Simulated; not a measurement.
# V_F (site 2) in SnF4 (I4/mmm), charge 0, part 3 of 4

How does the lattice of SnF4 (I4/mmm) respond to V_F (site 2) at charge 0, and which states lie at the filling edge? The model is a cell of 40 host atoms with 1 F taken out.

Plane-wave PAW DFT, LDA and PBE0 form with 0.391 exact exchange; relaxation and single points of a defect supercell.

So far. Step 2 (The atoms on their starting sites, LDA): The largest moments in the atoms' spheres: F21 0.05, F7 0.05, F39 0.05, F14 0.05, Sn35 0.03, Sn11 0.03 μB.

### 4. Single point on the relaxed structure

Level of this step: plane-wave PAW DFT, LDA; single point of a supercell.

The energy is taken again at one point at (¼, ¼, ¼), on the same structure. This run also reports how far each state near the gap is spread, and the spin density at the nuclei.

The sampling is now one point at (¼, ¼, ¼).

q0_M1.quarter/input.yaml

```yaml
crystal:
  checkpoint: "../q0_M1.relax.run"
  host: checkpoint
basis:
  ecutwfc: 420
  xc_grid: 2
hamiltonian:
  xc: lda
kpoints:
  mp_grid: { grid: [1, 1, 1], shift: [0.25, 0.25, 0.25] }
magnetization:
  spin_polarized: true
  initial_magnetization: 1
  spin_locking: { lock_magnetization: hard }
scf:
  occupations: { method: fixed }
  max_iter: 60
output:
  forces: true
  charged_corrections:
    epsilon: 2.56
    static_epsilon: [12.48, 12.48, 4.33]
    defect_position: [0.25, 0.5, 0.25]
  eigenvalues: true
  eigenstates: { localisation: true }
  populations: true
  efg: {}
  write_density: true
  write_potential: true
  volumetric_format: npy
checkpoint:
  write: "../q0_M1.quarter.run"
  compress: false
  write_wavefunctions: false
  write_every: 100000
```

On the command line:

```console
> dft run input.yaml --threads 4 --pin off --max-ram 9420MiB --backend cpu --events-out ev --progress --plain --runs-dir out
```

Numbers of over 12 decimals in the logs are rounded to 6 here.

What it wrote:

```text
[...]
crystal.checkpoint: the structure is that of <dir>, a `relax` run, at its step 14: its result, under lda at a charge of 0 e; 39 atoms read, 0 with a starting moment; no density is read with it (checkpoint.read); crystal.structure_sha256 for this input is
Sn: output.efg is read without spin–orbit coupling, which moves field gradients at and beside such atoms by some per cent and up to a factor of two; PAW files take it under magnetization.noncollinear and magnetization.spin_orbit
[...]
Crystal: 39 atoms, lattice volume = 494.579 Å³
Basis set: ecut = 420 eV, 9669 PW (Γ), exchange–correlation on 128×128×128 points (8 copies of the dense FFT grid, shifted against one another)
Bands: 204, of which v1, the nominal top of the filled ones, is band 165 counted from 1 (164 counted from 0)
Symmetry: 1 space group operations
[...]
k-points: 1
[...]
atom  35  Sn V_zz =   -22.712674   η = 0.0844   by run symmetry: allowed
[...]
atom  39  F  V_zz =   +14.722705   η = 0.0469   by run symmetry: allowed
[...]
--- Band table (eV) ---
[...]
--- Löwdin populations: 39 sites ---
  site symbol       q [e]    m [muB]
     0     Sn     11.9924     0.0044
     1      F      7.4620     0.0045
  [... 2 atoms left out ...]
     4      F      7.4619     0.0043
  [... 1 atom left out ...]
     6      F      7.4782     0.1114
  [... 3 atoms left out ...]
    10     Sn     12.0504     0.0823
  [... 2 atoms left out ...]
    13      F      7.4466     0.0160
  [... 1 atom left out ...]
    15      F      7.4620     0.0045
  [... 2 atoms left out ...]
    18      F      7.4619     0.0043
  [... 1 atom left out ...]
    20      F      7.4467     0.0160
  [... 13 atoms left out ...]
    34     Sn     12.4068     0.5076
  [... 3 atoms left out ...]
    38      F      7.4782     0.1110
  spilling = 0.004405 (of n_electrons = 329.000000)
[key lines of the parts left out:]
SCF converged after 11 iterations
Magnetization: 1.0000 μB (165.0000 up, 164.0000 down)
Free energy (F): -71645.301232 eV
Fermi energy:    6.204177 (↑ 6.204177, ↓ 2.996773) eV
```

It took 22 s on 4 threads of Arm Neoverse V1, shared host; peak memory 1.3 GiB.

Under LDA at one point at (¼, ¼, ¼) the largest force component on this structure is 1.48 eV/Å, so it isn't at rest in these settings.

From eigenstates.tsv, first k-point; energies on the run's zero. The participation number counts the atoms that a state is spread over, of 39; bands count from 0.

```csv
spin,band,energy (eV),occupation,participation,largest share on,share
down,158,2.580,1.00,9.3,F12,0.20
down,159,2.584,1.00,9.9,F12,0.18
down,160,2.840,1.00,5.7,F39,0.30
down,161,2.884,1.00,4.9,F39,0.34
down,162,2.979,1.00,4.1,F7,0.36
down,163,2.997,1.00,3.8,F7,0.39
down,164,6.779,0.00,7.4,Sn35,0.31
down,165,7.133,0.00,9.1,Sn11,0.25
down,166,7.735,0.00,18.3,Sn6,0.16
down,167,7.840,0.00,24.1,Sn25,0.07
down,168,8.049,0.00,18.8,Sn1,0.09
up,159,2.577,1.00,9.8,F12,0.18
up,160,2.753,1.00,6.8,F39,0.26
up,161,2.803,1.00,5.4,F39,0.32
up,162,2.878,1.00,4.8,F7,0.33
up,163,2.905,1.00,4.2,F7,0.37
up,164,6.204,1.00,5.1,Sn35,0.39
up,165,7.029,0.00,7.1,Sn11,0.30
up,166,7.727,0.00,18.7,Sn6,0.16
up,167,7.827,0.00,24.5,Sn20,0.07
up,168,8.035,0.00,17.8,Sn1,0.09
up,169,8.039,0.00,18.6,Sn15,0.09
```

Under LDA at one point at (¼, ¼, ¼), the highest filled state is spin up, spread over 5 of 39 atoms, and the lowest empty one, 0.57 eV above it, is spin down, spread over 7 of 39 atoms.

Valence electrons by atom (Löwdin), nearest atoms first, with the excess over far atoms of the same element, which can also hold differences between inequivalent host sites (the log counts sites from 0):

```
atom  distance from the centre (Å)  electrons  excess
Sn35                          1.72     12.407   0.411
Sn11                          2.36     12.050   0.055
 F21                          2.59      7.447  -0.012
 F14                          2.60      7.447  -0.012
  F7                          2.68      7.478   0.020
  F2                          2.69      7.462   0.003
 F16                          2.69      7.462   0.003
 F39                          2.69      7.478   0.020
```

The largest moments in the atoms' spheres: F7 0.11, F39 0.11, Sn35 0.08, F38 0.03, F23 0.03, F14 0.02 μB.

Contact couplings A = (2/3) μ0 ge μB gN μN ρs / (2S h), for each element's most abundant magnetic isotope:

```
atom  isotope  distance from the centre (Å)  contact spin density (e/Å³)   A (MHz)
Sn35    119Sn                          1.72                         56.0  -13911.9
Sn11    119Sn                          2.36                         4.82   -1197.3
 F38      19F                          2.88                        0.621     387.2
 F23      19F                          2.88                        0.621     387.1
  F7      19F                          2.68                        0.601     374.4
 F39      19F                          2.69                        0.600     374.4
Sn25    119Sn                          4.26                        0.723    -179.5
Sn30    119Sn                          4.26                        0.720    -178.8
Sn15    119Sn                          4.26                        0.689    -171.1
 Sn1    119Sn                          4.26                        0.686    -170.4
```

Spin density in the ac plane at fractional y = 0.500, through the centre, with atoms of Sn and F within 0.45 Å of it.

Ten even steps from '0' (-0.06 e/Å³) to '9' (0.15 e/Å³), each cell a mean:
```
333333333333333333333333322
333333333333333333333333323
333333333333333333333333333
333333333333333333333333333
333333333333333333333333333
333333333333333333333333333
333333333333333333333333333
333333333333333333433333333
333333333333333333333333333
333333333333333333333333333
333333333323333333333333333
333333333334422333333333333
333333333453003333333333333
333333334651044333333333333
333333347864543333333333333
333333468997533333333333333
333334568875333333333333333
333334566543333333333333333
333344454433333333333333333
333344443333333333333333333
333443333333333333333333333
334433333333333333333333333
333333333333333333333333333
333333333333333333333333333
```
Columns run along a (9.5 Å), rows up along c (9.5 Å). Atoms in or near the plane, at fractional coordinates: Sn at (0.96, 0.96), Sn at (0.01, 0.51), F at (0.26, 0.76), Sn at (0.51, 0.01), F at (0.76, 0.26), Sn at (0.46, 0.46), F at (0.72, 0.72).

Electrostatic potential energy in the ac plane at fractional y = 0.500, through the centre, with atoms of Sn and F within 0.45 Å of it. With pseudopotentials it is smooth inside the atoms' cores, unlike the true potential.

Ten even steps from '_' (-32 eV) to '@' (29 eV), each cell a mean:
```
%%--==****######****--==%%@@**--++****####**++--++@@@@
====****########**++----====--++****####****==--##@@@@
==****########****++------==++****######**++----**++--
****########**++----++++++****########****++--::----==
**########**--____::******############++--::====++++**
########**--______++**##############==______++******##
##******++______==##############**++______--****######
****++++==::--++############******::____--**########**
++==----==++**##########******++++--::++**########****
--====--==****########**++==----==++****########****==
%%@@**--++**######****++----==----++**########****==--
@@@@==--****######**++--**@@##--==**########****==--%%
@@++--++**######**++--##@@@@**--++**########**++--++@@
--==++**######****--++@@@@**--++**########****==--==++
==****########**++--==**==--++**##########**++==------
****########****++------==****##########**--::==++++**
############****++++++++****##########++..____++******
##########**************##########**++______::****####
######**************##########******::____::**########
**************############****++++++--::==**##########
**++++++******########****++==----==++****########****
==--==++****########****++--====----++**########****++
------++****######****==--**@@%%====****######**++==--
%%==--++**########**++--##@@@@**--++**######**++--==%%
```
Columns run along a (9.5 Å; values clipped at the 3rd and 97th percentile), rows up along c (9.5 Å). Atoms in or near the plane, at fractional coordinates: Sn at (0.96, 0.96), Sn at (0.01, 0.51), F at (0.26, 0.76), Sn at (0.51, 0.01), F at (0.76, 0.26), Sn at (0.46, 0.46), F at (0.72, 0.72).

Valence density in the ac plane at fractional y = 0.500, through the centre, with atoms of Sn and F within 0.45 Å of it. It is the smooth field of the valence electrons, not physical close to the nuclei.

Ten steps, logarithmic in the rise over the least value, from '0' (0 e/Å³) to '9' (15 e/Å³), each cell a mean:
```
853221000126897432210013699
533220000135653333200025898
222210012333322332100135775
111000245432111210002334431
000002688521000000135542110
000025897410000001478631000
100137874100000014798520001
111245531000100125886200122
223333200011111135542001232
466421000122223333210012333
887410001222356421000012235
996311001225787521000011258
863221001247997321000001479
532221001368974221000012466
222210001467642221000123333
121100012343222210013554211
010000011211111100147874100
000000000000000001379852000
000000000000000002588620000
100000000001111123554200011
111000000022222333321000222
222100000123246653100001232
553110001222479852100012234
863211001124799742110011368
```
Columns run along a (9.5 Å), rows up along c (9.5 Å). Atoms in or near the plane, at fractional coordinates: Sn at (0.96, 0.96), Sn at (0.01, 0.51), F at (0.26, 0.76), Sn at (0.51, 0.01), F at (0.76, 0.26), Sn at (0.46, 0.46), F at (0.72, 0.72).

### 5. Single point

The relaxed structure is kept and the sampling changed to a 2×2×2 shifted mesh.

The sampling is now a 2×2×2 shifted mesh.

q0_M1.mesh/input.yaml

```yaml
crystal:
  checkpoint: "../q0_M1.relax.run"
  host: checkpoint
basis:
  ecutwfc: 420
  xc_grid: 2
hamiltonian:
  xc: lda
kpoints:
  mp_grid: { grid: [2, 2, 2], shift: [0.5, 0.5, 0.5] }
magnetization:
  spin_polarized: true
  initial_magnetization: 1
  spin_locking: { lock_magnetization: hard }
scf:
  occupations: { method: fixed }
  max_iter: 60
output:
  forces: true
  charged_corrections:
    epsilon: 2.56
    static_epsilon: [12.48, 12.48, 4.33]
    defect_position: [0.25, 0.5, 0.25]
  eigenvalues: true
checkpoint:
  write: "../q0_M1.mesh.run"
  compress: false
  write_wavefunctions: false
  write_every: 100000
```

What it wrote:

```text
[...]
Crystal: 39 atoms, lattice volume = 494.579 Å³
Basis set: ecut = 420 eV, 9669 PW (Γ), exchange–correlation on 128×128×128 points (8 copies of the dense FFT grid, shifted against one another)
Bands: 204, of which v1, the nominal top of the filled ones, is band 165 counted from 1 (164 counted from 0)
Symmetry: 1 space group operations
[...]
k-points: 4 of 8 (time reversal used)
[...]
Starting moments: Σ|m| = 1 μB on 39 of 39 sites
[...]
SCF iter   1: F=—  HF=-71658.729125 eV  |F-HF|=—  |Δ(HF+E_count)|=         —  Δρ=5.01e-2 (↑4.85e-2 ↓5.01e-2)  dr2=3.06e1  dr2_m=1.95e-1  M=1.000 μB ∫|m|=1.045 μB  β_m=0.30  ethr=3.10e-3  ⟨swp⟩=4.0  Hψ=6182  notcnv=0  defer=284
[...]
--- Forces (eV/Å), atoms counted from 1 ---
  atom   1  Sn     0.02422468     0.00099987     0.07283358
  atom   2  F     -0.08621062    -0.03679308     0.21205228
  [... 2 atoms left out ...]
  atom   5  F     -0.08268726    -0.03440226    -0.21309534
  [... 1 atom left out ...]
  atom   7  F     -0.00018297     0.19801358    -0.37545596
  [... 3 atoms left out ...]
  atom  11  Sn    -0.00029888     0.23238009    -0.00840804
  [... 2 atoms left out ...]
  atom  14  F     -0.00005304    -0.07101223    -0.01403950
  [... 1 atom left out ...]
  atom  16  F      0.08632962    -0.03669667     0.21258355
  [... 2 atoms left out ...]
  atom  19  F      0.08281250    -0.03461675    -0.21368190
  [... 1 atom left out ...]
  atom  21  F      0.00013555    -0.07221139     0.01580694
  [... 13 atoms left out ...]
  atom  35  Sn    -0.00018314    -0.84384529    -0.00298629
  [... 3 atoms left out ...]
  atom  39  F     -0.00002932     0.19919868     0.37508932
  max |Σ_I F_I| component: 3.43e-5 eV/Å
--- Band table (eV; the first three rows and the last of 8) ---
[...]
[... further k-points left out ...]
[key lines of the parts left out:]
SCF converged after 11 iterations
Magnetization: 1.0000 μB (165.0000 up, 164.0000 down)
Free energy (F): -71645.594903 eV
Fermi energy:    5.932558 (↑ 6.016269, ↓ 2.918412) eV
```

The job ended after 63 s (4 threads; peak memory 2.3 GiB).

Under LDA at a 2×2×2 shifted mesh the largest force component on this structure is 0.84 eV/Å, so it isn't at rest in these settings.

The largest moments in the atoms' spheres: F7 0.10, F39 0.10, Sn35 0.07, F38 0.02, F23 0.02, F21 0.02 μB.

### 6. Single point

The energy is taken again at a 2×2×2 Γ-centred mesh, on the same structure.

The sampling is now a 2×2×2 Γ-centred mesh.

q0_M1.mesh0/input.yaml, as its differences from q0_M1.mesh/input.yaml of step 5:

```diff
@@ -9,3 +9,3 @@
 kpoints:
-  mp_grid: { grid: [2, 2, 2], shift: [0.5, 0.5, 0.5] }
+  mp_grid: { grid: [2, 2, 2] }
 magnetization:
@@ -25,3 +25,3 @@
 checkpoint:
-  write: "../q0_M1.mesh.run"
+  write: "../q0_M1.mesh0.run"
   compress: false
```

What it wrote:

```text
[...]
Crystal: 39 atoms, lattice volume = 494.579 Å³
Basis set: ecut = 420 eV, 9669 PW (Γ), exchange–correlation on 128×128×128 points (8 copies of the dense FFT grid, shifted against one another)
Bands: 204, of which v1, the nominal top of the filled ones, is band 165 counted from 1 (164 counted from 0)
Symmetry: 1 space group operations
[...]
k-points: 8
[...]
Starting moments: Σ|m| = 1 μB on 39 of 39 sites
[...]
SCF iter   1: F=—  HF=-71658.721386 eV  |F-HF|=—  |Δ(HF+E_count)|=         —  Δρ=5.01e-2 (↑4.85e-2 ↓5.01e-2)  dr2=3.06e1  dr2_m=1.98e-1  M=1.000 μB ∫|m|=1.046 μB  β_m=0.30  ethr=3.10e-3  ⟨swp⟩=4.0  Hψ=12338  notcnv=0  defer=562
[...]
--- Forces (eV/Å), atoms counted from 1 ---
  atom   1  Sn     0.02598746     0.00135446     0.07840047
  atom   2  F     -0.09356541    -0.03901733     0.23351903
  [... 2 atoms left out ...]
  atom   5  F     -0.08982146    -0.03654233    -0.23441019
  [... 1 atom left out ...]
  atom   7  F     -0.00018781     0.21211539    -0.40798499
  [... 3 atoms left out ...]
  atom  11  Sn    -0.00030339     0.25294515    -0.00840079
  [... 2 atoms left out ...]
  atom  14  F     -0.00005403    -0.07467509    -0.00616312
  [... 1 atom left out ...]
  atom  16  F      0.09369154    -0.03892582     0.23406640
  [... 2 atoms left out ...]
  atom  19  F      0.08995386    -0.03676207    -0.23501234
  [... 1 atom left out ...]
  atom  21  F      0.00013416    -0.07587068     0.00795946
  [... 13 atoms left out ...]
  atom  35  Sn    -0.00018285    -0.90305540    -0.00299746
  [... 3 atoms left out ...]
  atom  39  F     -0.00003535     0.21349542     0.40758241
  max |Σ_I F_I| component: 3.60e-5 eV/Å
--- Band table (eV; the first three rows and the last of 16) ---
[...]
[... further k-points left out ...]
[key lines of the parts left out:]
SCF converged after 11 iterations
Magnetization: 1.0000 μB (165.0000 up, 164.0000 down)
Free energy (F): -71645.581129 eV
Fermi energy:    5.825784 (↑ 6.039030, ↓ 2.937292) eV
```

Wall time 53 s (4 threads); peak memory 2.6 GiB.

Under LDA at a 2×2×2 Γ-centred mesh the largest force component on this structure is 0.90 eV/Å, so it isn't at rest in these settings.

The largest moments in the atoms' spheres: F7 0.11, F39 0.10, Sn35 0.07, F38 0.02, F23 0.02, F21 0.02 μB.

(Continued in part 4 of 4.)

[Logs are printed without paths, hosts, clocks, repeated set-up lines and the standing remarks that a program may print on its own settings, such as how far it seeks lower states.]

[Hosts, paths, dates, database ids (printed as entryN), source tags and the programs' standing remarks are cut or masked in the printed files.]

[A defect's name tells the site on which it was built; relaxed atoms can leave that site.]

[For some hosts the program warned that the k-mesh of the response run may be too coarse for force constants and the static dielectric constant; such warnings are not shown here.]
